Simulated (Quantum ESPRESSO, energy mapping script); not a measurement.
## Spin model of CuF2 monolayer from collinear orders (strain in the xy plane +3 %)

Aim: the exchange couplings of CuF2 monolayer from the energies of a few collinear orders, and the ordering temperature that they give.

Method: PBE with U = 6.9 eV on Cu d, ortho-atomic projectors; plane waves, U on orthogonalised atomic orbitals unless named otherwise, collinear spin, no spin–orbit coupling, in Quantum ESPRESSO 7.5.

## (1) Set-up

The cell holds 3 atoms: 1 Cu and 2 F. Cell: a = 3.845 Å, b = 3.845 Å, c = 15.000 Å, α = 90.0°, β = 90.0°, γ = 90.0°. It derives from CuF2. one layer cut from the bulk crystal, unrelaxed, 15 A of vacuum. Vacuum lies along c.

The cell comes from a database of computed structures, and need not be the one that the compound takes in experiment.

This cell differs from the given one by: strain in the xy plane +3 %. Atoms follow the cell and are not relaxed.

A Hubbard U penalises fractional filling of the shell. It raises the cost of virtual hops to the neighbours, so couplings that rest on such hops usually weaken. These runs use Quantum ESPRESSO.

## (2) Parallel start in cell A (6 atoms)

Each cell gets its own parallel run on the same mesh, so that most of the mesh error cancels in the differences.

The potential files are GBRV's for PBE; pw.x takes the functional from them.

Contents of pw.in:

```
&control
  calculation = 'scf'
  prefix = 'pw'
  outdir = './tmp/'
  pseudo_dir = './pseudo/'
  verbosity = 'low'
/
&system
  ibrav = 0
  nat = 6
  ntyp = 2
  ecutwfc = 45
  ecutrho = 360
  nbnd = 47
  occupations = 'smearing'
  smearing = 'fd'
  degauss = 0.00367493
  nspin = 2
  starting_magnetization(1) = 0.0526
/
&electrons
  conv_thr = 1.5e-08
  electron_maxstep = 120
  mixing_beta = 0.3
  mixing_mode = 'plain'
/
ATOMIC_SPECIES
  Cu 63.5460 Cu.upf
  F 18.9984 F.upf
CELL_PARAMETERS angstrom
  3.84478194 0.00000000 0.00000000
  0.00000000 7.68956388 0.00000000
  0.00000000 0.00000000 15.00000000
ATOMIC_POSITIONS crystal
  Cu 0.00000000 0.00000000 0.50000000
  Cu 0.00000000 0.50000000 0.50000000
  F 0.50000000 0.00000000 0.50000000
  F 0.50000000 0.50000000 0.50000000
  F 0.00000000 0.25000000 0.50000000
  F 0.00000000 0.75000000 0.50000000
K_POINTS automatic
  7 4 1 0 0 0
HUBBARD {ortho-atomic}
U Cu-3d 6.9
```

Run with:

```
$ OMP_NUM_THREADS=1 mpirun -n 4 pw.x -nk 4 -in pw.in > pw.out
```

Log:

```text
Program PWSCF v.7.5 starts
[...]
unit-cell volume          =    2992.6869 (a.u.)^3
     number of atoms/cell      =            6
[...]
number of electrons       =        66.00
     number of Kohn-Sham states=           47
     kinetic-energy cutoff     =      45.0000  Ry
     charge density cutoff     =     360.0000  Ry
     scf convergence threshold =      1.5E-08
[...]
Exchange-correlation=  SLA  PW   PBX  PBC
[...]
Hubbard projectors: ortho-atomic
     Hubbard parameters of DFT+U (Dudarev formulation) in eV:
[...]
atomic species   magnetization
[...]
8 Sym. Ops., with inversion, found
[...]
number of k points=    12  Fermi-Dirac smearing, width (Ry)=  0.0037
[...]
Number of occupied Hubbard levels =   16.0000
     Atomic wfc used for Hubbard projectors are orthogonalized
[...]
iteration #  1     ecut=    45.00 Ry     beta= 0.30
[...]
Number of occupied Hubbard levels =   17.9051
[...]
total energy              =   -1001.62320370 Ry
     estimated scf accuracy    <       0.80920152 Ry
     total magnetization       =     2.00 Bohr mag/cell
     absolute magnetization    =     2.27 Bohr mag/cell
     iteration #  2     ecut=    45.00 Ry     beta= 0.30
[...]
total energy              =   -1001.83989411 Ry
     estimated scf accuracy    <       0.08363946 Ry
     total magnetization       =     2.00 Bohr mag/cell
     absolute magnetization    =     2.08 Bohr mag/cell
     iteration #  3     ecut=    45.00 Ry     beta= 0.30
[...]
total energy              =   -1001.84840602 Ry
     estimated scf accuracy    <       0.04268253 Ry
     total magnetization       =     2.00 Bohr mag/cell
     absolute magnetization    =     2.07 Bohr mag/cell
     iteration #  4     ecut=    45.00 Ry     beta= 0.30
[...]
total energy              =   -1001.85030367 Ry
     estimated scf accuracy    <       0.01042410 Ry
     total magnetization       =     2.00 Bohr mag/cell
     absolute magnetization    =     2.10 Bohr mag/cell
     iteration #  5     ecut=    45.00 Ry     beta= 0.30
[...]
total energy              =   -1001.85221152 Ry
     estimated scf accuracy    <       0.00020088 Ry
     total magnetization       =     2.00 Bohr mag/cell
     absolute magnetization    =     2.10 Bohr mag/cell
     iteration #  6     ecut=    45.00 Ry     beta= 0.30
[...]
total energy              =   -1001.85233606 Ry
     estimated scf accuracy    <       0.00015993 Ry
     total magnetization       =     2.00 Bohr mag/cell
     absolute magnetization    =     2.10 Bohr mag/cell
     iteration #  7     ecut=    45.00 Ry     beta= 0.30
[...]
total energy              =   -1001.85236874 Ry
     estimated scf accuracy    <       0.00000827 Ry
     total magnetization       =     2.00 Bohr mag/cell
     absolute magnetization    =     2.10 Bohr mag/cell
     iteration #  8     ecut=    45.00 Ry     beta= 0.30
[...]
total energy              =   -1001.85237072 Ry
     estimated scf accuracy    <       0.00000491 Ry
     total magnetization       =     2.00 Bohr mag/cell
     absolute magnetization    =     2.10 Bohr mag/cell
     iteration #  9     ecut=    45.00 Ry     beta= 0.30
[...]
total energy              =   -1001.85236945 Ry
     estimated scf accuracy    <       0.00002916 Ry
     total magnetization       =     2.00 Bohr mag/cell
     absolute magnetization    =     2.10 Bohr mag/cell
     iteration # 10     ecut=    45.00 Ry     beta= 0.30
[...]
total energy              =   -1001.85237471 Ry
     estimated scf accuracy    <       0.00000008 Ry
     total magnetization       =     2.00 Bohr mag/cell
     absolute magnetization    =     2.10 Bohr mag/cell
     iteration # 11     ecut=    45.00 Ry     beta= 0.30
[...]
total energy              =   -1001.85237489 Ry
     estimated scf accuracy    <       0.00000035 Ry
     total magnetization       =     2.00 Bohr mag/cell
     absolute magnetization    =     2.10 Bohr mag/cell
     iteration # 12     ecut=    45.00 Ry     beta= 0.30
[...]
Magnetic moment per site  (integrated on atomic sphere of radius R)
     atom   1 (R=0.206)  charge= 16.2623  magn=  0.8458
     atom   2 (R=0.206)  charge= 16.2623  magn=  0.8458
     atom   3 (R=0.206)  charge=  6.3556  magn=  0.0658
     atom   4 (R=0.206)  charge=  6.3556  magn=  0.0658
     atom   5 (R=0.206)  charge=  6.3556  magn=  0.0658
     atom   6 (R=0.206)  charge=  6.3556  magn=  0.0658
     End of self-consistent calculation
     =================== HUBBARD OCCUPATIONS ===================
     ------------------------ ATOM    1 ------------------------
     Tr[ns(  1)] (up, down, total) =   4.96629  4.11832  9.08460
     Atomic magnetic moment for atom   1 =   0.84797
     SPIN  1
     eigenvalues:
[...]
Number of occupied Hubbard levels =   18.1692
 ------ SPIN UP ------------
          k = 0.0000 0.0000 0.0000 ( 15241 PWs)   bands (ev):
  -117.5688-117.5688 -75.4064 -75.4061 -75.4061 -75.4060 -73.9594 -73.9594
   -26.4329 -26.1754 -25.9853 -25.9249 -12.7416 -11.1752 -10.9631 -10.9302
   -10.6919 -10.3564 -10.3564 -10.3519 -10.0836  -9.9363  -9.0308  -9.0308
    -8.7674  -7.6532  -7.4296  -7.1465  -7.0057  -6.6589  -6.5257  -6.4432
    -6.4432  -6.3526  -0.9462   1.1597   1.5079   1.6533   2.5276   3.0708
     3.1162   3.3429   3.9467   4.0548   4.3337   5.0912   5.6813
          k = 0.0000 0.1250 0.0000 ( 15279 PWs)   bands (ev):
  -117.5688-117.5688 -75.4064 -75.4061 -75.4061 -75.4061 -73.9594 -73.9594
   -26.4007 -26.2233 -25.9665 -25.9285 -12.5456 -11.3315 -11.1431 -10.9706
   -10.6487 -10.4127 -10.3557 -10.3525 -10.0812 -10.0224  -8.9873  -8.8018
    -8.6422  -7.6255  -7.5678  -7.2088  -6.8830  -6.6452  -6.5531  -6.5124
    -6.4305  -6.3665  -0.6709   1.0219   1.2825   1.6719   2.1624   2.9402
     3.1929   3.2843   3.9874   4.0477   5.0411   5.0985   5.6907
          k = 0.0000-0.2500 0.0000 ( 15244 PWs)   bands (ev):
  -117.5688-117.5688 -75.4062 -75.4062 -75.4061 -75.4061 -73.9594 -73.9594
   -26.3182 -26.3182 -25.9416 -25.9416 -12.0122 -12.0122 -11.0608 -11.0608
   -10.5370 -10.5370 -10.3541 -10.3541 -10.0692 -10.0692  -8.8901  -8.8901
[...]
3.5445   3.5446   3.7532   3.7532   5.7345   5.7346   5.9154
          k = 0.1429 0.0000 0.0000 ( 15281 PWs)   bands (ev):
  -117.5688-117.5688 -75.4065 -75.4062 -75.4062 -75.4060 -73.9594 -73.9594
[...]
3.3350   3.5329   4.1391   4.2626   4.5327   5.2430   5.8813
          k = 0.1429 0.1250 0.0000 ( 15256 PWs)   bands (ev):
  -117.5688-117.5688 -75.4064 -75.4062 -75.4062 -75.4061 -73.9594 -73.9593
[...]
3.3489   3.5011   4.1191   4.2467   5.2364   5.2815   5.8905
          k = 0.1429-0.2500 0.0000 ( 15236 PWs)   bands (ev):
  -117.5688-117.5688 -75.4062 -75.4062 -75.4062 -75.4062 -73.9594 -73.9594
[...]
3.6902   3.6903   3.9651   3.9651   5.9166   5.9166   5.9618
          k = 0.2857 0.0000 0.0000 ( 15234 PWs)   bands (ev):
  -117.5688-117.5687 -75.4064 -75.4063 -75.4063 -75.4060 -73.9594 -73.9593
[...]
3.9135   4.0924   4.7160   4.8809   5.1259   5.4777   5.6883
          k = 0.2857 0.1250 0.0000 ( 15260 PWs)   bands (ev):
  -117.5688-117.5687 -75.4064 -75.4063 -75.4063 -75.4061 -73.9594 -73.9593
[...]
3.7858   4.0750   4.5057   4.8228   5.6235   5.7565   5.7603
          k = 0.2857-0.2500 0.0000 ( 15250 PWs)   bands (ev):
  -117.5688-117.5688 -75.4063 -75.4063 -75.4062 -75.4062 -73.9594 -73.9594
[...]
4.0928   4.0928   4.5313   4.5313   5.9010   5.9010   6.0427
          k = 0.4286 0.0000 0.0000 ( 15282 PWs)   bands (ev):
  -117.5688-117.5687 -75.4065 -75.4065 -75.4064 -75.4060 -73.9594 -73.9593
[...]
4.0216   4.8644   4.9396   4.9930   5.4654   5.4657   5.6711
          k = 0.4286 0.1250 0.0000 ( 15263 PWs)   bands (ev):
[...]
k = 0.4286-0.2500 0.0000 ( 15220 PWs)   bands (ev):
[...]
------ SPIN DOWN ----------
          k = 0.0000 0.0000 0.0000 ( 15241 PWs)   bands (ev):
[...]
k = 0.0000 0.1250 0.0000 ( 15279 PWs)   bands (ev):
[...]
k = 0.0000-0.2500 0.0000 ( 15244 PWs)   bands (ev):
[...]
k = 0.1429 0.0000 0.0000 ( 15281 PWs)   bands (ev):
[...]
k = 0.1429 0.1250 0.0000 ( 15256 PWs)   bands (ev):
[...]
k = 0.1429-0.2500 0.0000 ( 15236 PWs)   bands (ev):
[...]
k = 0.2857 0.0000 0.0000 ( 15234 PWs)   bands (ev):
[...]
k = 0.2857 0.1250 0.0000 ( 15260 PWs)   bands (ev):
  -116.2760-116.2760 -73.8243 -73.8242 -73.8242 -73.8240 -73.4059 -73.4059
[...]
3.7156   4.0680   4.4394   4.8265   5.6077   5.7253   5.7284
          k = 0.2857-0.2500 0.0000 ( 15250 PWs)   bands (ev):
  -116.2760-116.2760 -73.8242 -73.8242 -73.8241 -73.8241 -73.4059 -73.4059
[...]
4.0229   4.0229   4.5248   4.5248   5.8564   5.8564   6.0265
          k = 0.4286 0.0000 0.0000 ( 15282 PWs)   bands (ev):
  -116.2760-116.2760 -73.8244 -73.8244 -73.8244 -73.8239 -73.4059 -73.4058
[...]
3.9619   4.7959   4.9194   4.9289   5.4239   5.4769   5.6120
          k = 0.4286 0.1250 0.0000 ( 15263 PWs)   bands (ev):
  -116.2760-116.2760 -73.8244 -73.8244 -73.8243 -73.8240 -73.4059 -73.4059
[...]
-2.3356  -1.2622   1.7544   2.4295   2.7736   2.9130   3.3900   3.9638
     4.0802   4.6170   4.9531   5.0259   5.0605   5.1022   5.5722
          k = 0.4286-0.2500 0.0000 ( 15220 PWs)   bands (ev):
  -116.2760-116.2760 -73.8244 -73.8244 -73.8241 -73.8241 -73.4059 -73.4058
   -25.9382 -25.9382 -25.8179 -25.8179 -10.8688 -10.8688 -10.6356 -10.6356
    -9.9948  -9.9948  -9.8129  -9.8129  -8.7935  -8.7935  -8.3360  -8.3360
    -6.8244  -6.8244  -6.6998  -6.6998  -6.3455  -6.3455  -5.9962  -5.9962
    -1.7550  -1.7550   2.1842   2.1842   2.5986   2.5987   3.8580   3.8581
     4.4002   4.4002   4.4363   4.4363   5.4195   5.4195   5.4840
     the Fermi energy is    -4.1661 ev
!    total energy              =   -1001.85237506 Ry
     estimated scf accuracy    <          5.7E-09 Ry
     smearing contrib. (-TS)   =      -0.00000000 Ry
     internal energy E=F+TS    =   -1001.85237506 Ry
     The total energy is F=E-TS. E is the sum of the following terms:
     one-electron contribution =   -2827.79896928 Ry
     hartree contribution      =    1419.58549707 Ry
     xc contribution           =    -114.79082081 Ry
     ewald contribution        =     521.04788122 Ry
     Hubbard energy            =       0.10403674 Ry
     total magnetization       =     2.00 Bohr mag/cell
     absolute magnetization    =     2.10 Bohr mag/cell
     convergence has been achieved in  12 iterations
=------------------------------------------------------------------------------=
   JOB DONE.
=------------------------------------------------------------------------------=
```

Elapsed: 88 s, on 4 MPI ranks of Arm Neoverse V2, shared host; peak memory 2.4 GiB.

Spin moment in the sphere by atom:

| atom | spin moment in the sphere (μB) |
| --- | --- |
| Cu1 | 0.846 |
| Cu2 | 0.846 |
| F3 | 0.066 |
| F4 | 0.066 |
| F5 | 0.066 |
| F6 | 0.066 |

The run ends ferromagnetic.

## (3) Run 2 (compensated +−; cell A, 6 atoms)

This order reverses 2 of the 4 neighbours at 3.85 Å and 4 of the 4 neighbours at 5.44 Å, counted for an average magnetic atom.

Changes to pw.in since step 2:

```diff
@@ -10,6 +10,6 @@
   nat = 6
-  ntyp = 2
+  ntyp = 3
   ecutwfc = 45
   ecutrho = 360
-  nbnd = 47
+  nbnd = 46
   occupations = 'smearing'
@@ -19,2 +19,3 @@
   starting_magnetization(1) = 0.0526
+  starting_magnetization(2) = -0.0526
 /
@@ -27,3 +28,4 @@
 ATOMIC_SPECIES
-  Cu 63.5460 Cu.upf
+  Cu1 63.5460 Cu.upf
+  Cu2 63.5460 Cu.upf
   F 18.9984 F.upf
@@ -34,4 +36,4 @@
 ATOMIC_POSITIONS crystal
-  Cu 0.00000000 0.00000000 0.50000000
-  Cu 0.00000000 0.50000000 0.50000000
+  Cu1 0.00000000 0.00000000 0.50000000
+  Cu2 0.00000000 0.50000000 0.50000000
   F 0.50000000 0.00000000 0.50000000
@@ -43,2 +45,3 @@
 HUBBARD {ortho-atomic}
-U Cu-3d 6.9
+U Cu1-3d 6.9
+U Cu2-3d 6.9
```

Log:

```text
[banner, memory and clock lines left out]
Program PWSCF v.7.5 starts
[...]
unit-cell volume          =    2992.6869 (a.u.)^3
     number of atoms/cell      =            6
[...]
number of electrons       =        66.00
     number of Kohn-Sham states=           46
     kinetic-energy cutoff     =      45.0000  Ry
     charge density cutoff     =     360.0000  Ry
     scf convergence threshold =      1.5E-08
[...]
Exchange-correlation=  SLA  PW   PBX  PBC
[...]
Hubbard projectors: ortho-atomic
     Hubbard parameters of DFT+U (Dudarev formulation) in eV:
[...]
atomic species   magnetization
[...]
8 Sym. Ops., with inversion, found
[...]
number of k points=    12  Fermi-Dirac smearing, width (Ry)=  0.0037
[...]
Number of occupied Hubbard levels =   16.0000
     Atomic wfc used for Hubbard projectors are orthogonalized
[...]
iteration #  1     ecut=    45.00 Ry     beta= 0.30
[...]
Number of occupied Hubbard levels =   17.9342
[...]
total energy              =   -1001.67141375 Ry
     estimated scf accuracy    <       0.79752629 Ry
     total magnetization       =     0.00 Bohr mag/cell
     absolute magnetization    =     2.12 Bohr mag/cell
     iteration #  2     ecut=    45.00 Ry     beta= 0.30
[...]
total energy              =   -1001.84864380 Ry
     estimated scf accuracy    <       0.07736535 Ry
     total magnetization       =    -0.00 Bohr mag/cell
     absolute magnetization    =     1.94 Bohr mag/cell
     iteration #  3     ecut=    45.00 Ry     beta= 0.30
[...]
total energy              =   -1001.85446624 Ry
     estimated scf accuracy    <       0.03916428 Ry
     total magnetization       =    -0.00 Bohr mag/cell
     absolute magnetization    =     1.94 Bohr mag/cell
[...]
total energy              =   -1001.85797617 Ry
[...]
iteration # 13     ecut=    45.00 Ry     beta= 0.30
[...]
total energy              =   -1001.85797607 Ry
     estimated scf accuracy    <       0.00000006 Ry
     total magnetization       =     0.00 Bohr mag/cell
     absolute magnetization    =     1.99 Bohr mag/cell
     iteration # 14     ecut=    45.00 Ry     beta= 0.30
[...]
Magnetic moment per site  (integrated on atomic sphere of radius R)
     atom   1 (R=0.206)  charge= 16.2682  magn=  0.8243
     atom   2 (R=0.206)  charge= 16.2682  magn= -0.8243
[...]
SPIN  1
     eigenvalues:
[...]
eigenvectors (columns):
[...]
occupation matrix ns (before diag.):
[...]
SPIN  2
     eigenvalues:
[...]
eigenvectors (columns):
[...]
occupation matrix ns (before diag.):
[...]
-0.000  0.000  0.000  0.994 -0.000
       0.000  0.000  0.000 -0.000  0.996
     Number of occupied Hubbard levels =   18.1937
 ------ SPIN UP ------------
          k = 0.0000 0.0000 0.0000 ( 15241 PWs)   bands (ev):
  -117.4722-116.2082 -75.3221 -75.2838 -73.8826 -73.7646 -73.7501 -73.3406
   -26.3952 -26.1142 -25.9454 -25.7694 -12.0620 -10.9912 -10.5033 -10.2672
   -10.1821 -10.0108  -9.7106  -9.5113  -9.2981  -8.9726  -8.9428  -8.6275
    -8.0174  -7.6409  -7.1308  -6.9918  -6.6439  -6.4426  -6.4177  -6.4137
[...]
3.0968   3.3148   3.9061   4.0076   4.2885   5.0434
          k = 0.0000 0.1250 0.0000 ( 15279 PWs)   bands (ev):
  -117.4722-116.2082 -75.3221 -75.2838 -73.8826 -73.7646 -73.7501 -73.3406
[...]
3.1525   3.2661   3.9507   4.0467   5.0106   5.0614
          k = 0.0000-0.2500 0.0000 ( 15244 PWs)   bands (ev):
  -117.4722-116.2082 -75.3220 -75.2838 -73.8826 -73.7646 -73.7501 -73.3406
[...]
3.5044   3.5050   3.7223   3.7612   5.7196   5.7330
          k = 0.1429 0.0000 0.0000 ( 15281 PWs)   bands (ev):
[...]
k = 0.1429-0.2500 0.0000 ( 15236 PWs)   bands (ev):
[...]
k = 0.2857-0.2500 0.0000 ( 15250 PWs)   bands (ev):
[...]
------ SPIN DOWN ----------
[...]
k = 0.2857-0.2500 0.0000 ( 15250 PWs)   bands (ev):
[...]
k = 0.4286 0.0000 0.0000 ( 15282 PWs)   bands (ev):
[...]
k = 0.4286 0.1250 0.0000 ( 15263 PWs)   bands (ev):
  -117.4726-116.2077 -75.3225 -75.2846 -73.8830 -73.7641 -73.7501 -73.3401
[...]
4.1036   4.6343   4.9811   5.0497   5.0897   5.1142
          k = 0.4286-0.2500 0.0000 ( 15220 PWs)   bands (ev):
  -117.4726-116.2077 -75.3225 -75.2846 -73.8830 -73.7641 -73.7501 -73.3401
[...]
-7.0121  -6.8539  -6.8144  -6.7556  -6.5171  -6.3570  -6.1420  -6.0905
    -5.8793  -1.8181   2.0598   2.1779   2.6018   2.6156   3.8684   3.8893
     4.4052   4.4187   4.4595   4.4613   5.4399   5.4554
     the Fermi energy is    -4.2755 ev
!    total energy              =   -1001.85797641 Ry
     estimated scf accuracy    <       0.00000001 Ry
     smearing contrib. (-TS)   =      -0.00000000 Ry
     internal energy E=F+TS    =   -1001.85797641 Ry
     The total energy is F=E-TS. E is the sum of the following terms:
     one-electron contribution =   -2827.96010176 Ry
     hartree contribution      =    1419.73242192 Ry
     xc contribution           =    -114.78938436 Ry
     ewald contribution        =     521.04788122 Ry
     Hubbard energy            =       0.11120658 Ry
     total magnetization       =     0.00 Bohr mag/cell
     absolute magnetization    =     1.99 Bohr mag/cell
     convergence has been achieved in  14 iterations
```

It took 1.7 min on 4 MPI ranks; peak memory 2.4 GiB.

Spin moment in the sphere by atom:

| atom | spin moment in the sphere (μB) |
| --- | --- |
| Cu1 | 0.824 |
| Cu2 | -0.824 |
| F3 | 0.060 |
| F4 | -0.060 |
| F5 | 0.000 |
| F6 | 0.000 |

The run ends antiferromagnetic, 38.11 meV a magnetic atom below the parallel order of its cell.

## (4) Parallel start in cell B (6 atoms)

A new cell needs its own zero of energy.

This run holds the same structure in another cell (a 3.845 → 5.437 Å, γ 90.0 → 45.0°).

Contents of pw.in:

```
&control
  calculation = 'scf'
  prefix = 'pw'
  outdir = './tmp/'
  pseudo_dir = './pseudo/'
  verbosity = 'low'
/
&system
  ibrav = 0
  nat = 6
  ntyp = 2
  ecutwfc = 45
  ecutrho = 360
  nbnd = 47
  occupations = 'smearing'
  smearing = 'fd'
  degauss = 0.00367493
  nspin = 2
  starting_magnetization(1) = 0.0526
/
&electrons
  conv_thr = 1.5e-08
  electron_maxstep = 120
  mixing_beta = 0.3
  mixing_mode = 'plain'
/
ATOMIC_SPECIES
  Cu 63.5460 Cu.upf
  F 18.9984 F.upf
CELL_PARAMETERS angstrom
  3.84478194 3.84478194 0.00000000
  0.00000000 7.68956388 0.00000000
  0.00000000 0.00000000 15.00000000
ATOMIC_POSITIONS crystal
  Cu 0.00000000 0.00000000 0.50000000
  Cu 0.00000000 0.50000000 0.50000000
  F 0.50000000 0.75000000 0.50000000
  F 0.50000000 0.25000000 0.50000000
  F 0.00000000 0.25000000 0.50000000
  F 0.00000000 0.75000000 0.50000000
K_POINTS automatic
  7 7 1 0 0 0
HUBBARD {ortho-atomic}
U Cu-3d 6.9
```

Log:

```text
[banner, memory and clock lines left out]
Program PWSCF v.7.5 starts
[...]
unit-cell volume          =    2992.6869 (a.u.)^3
     number of atoms/cell      =            6
[...]
number of electrons       =        66.00
     number of Kohn-Sham states=           47
     kinetic-energy cutoff     =      45.0000  Ry
     charge density cutoff     =     360.0000  Ry
[...]
The total energy is F=E-TS. E is the sum of the following terms:
     one-electron contribution =   -2827.79854333 Ry
     hartree contribution      =    1419.58505713 Ry
     xc contribution           =    -114.79082493 Ry
     ewald contribution        =     521.04788122 Ry
     Hubbard energy            =       0.10402807 Ry
     total magnetization       =     2.00 Bohr mag/cell
     absolute magnetization    =     2.10 Bohr mag/cell
     convergence has been achieved in  13 iterations
[key lines of the parts left out:]
!    total energy              =   -1001.85240184 Ry
the Fermi energy is    -4.1607 ev
```

It took 1.7 min on 4 MPI ranks; peak memory 2.4 GiB; 6.8 min of CPU time.

The run ends ferromagnetic. For each magnetic atom its energy differs from the parallel run of the first cell by -0.18 meV, an error that one common reference would have brought in.

(Continued in part 2 of 2.)

[Logs and program files are shortened in this print: banners, set-up blocks, solver, clock and traceback lines can be left out without a mark of their own.]

[Logs are printed without paths, hosts, clocks, repeated set-up lines and the standing remarks that a program may print on its own settings, such as how far it seeks lower states.]

[Hosts, paths, dates, database ids (printed as entryN), source tags and the programs' standing remarks are cut or masked in the printed files.]

[Where a cell is said to come from a database of computed structures, the database is the Materials Project.]
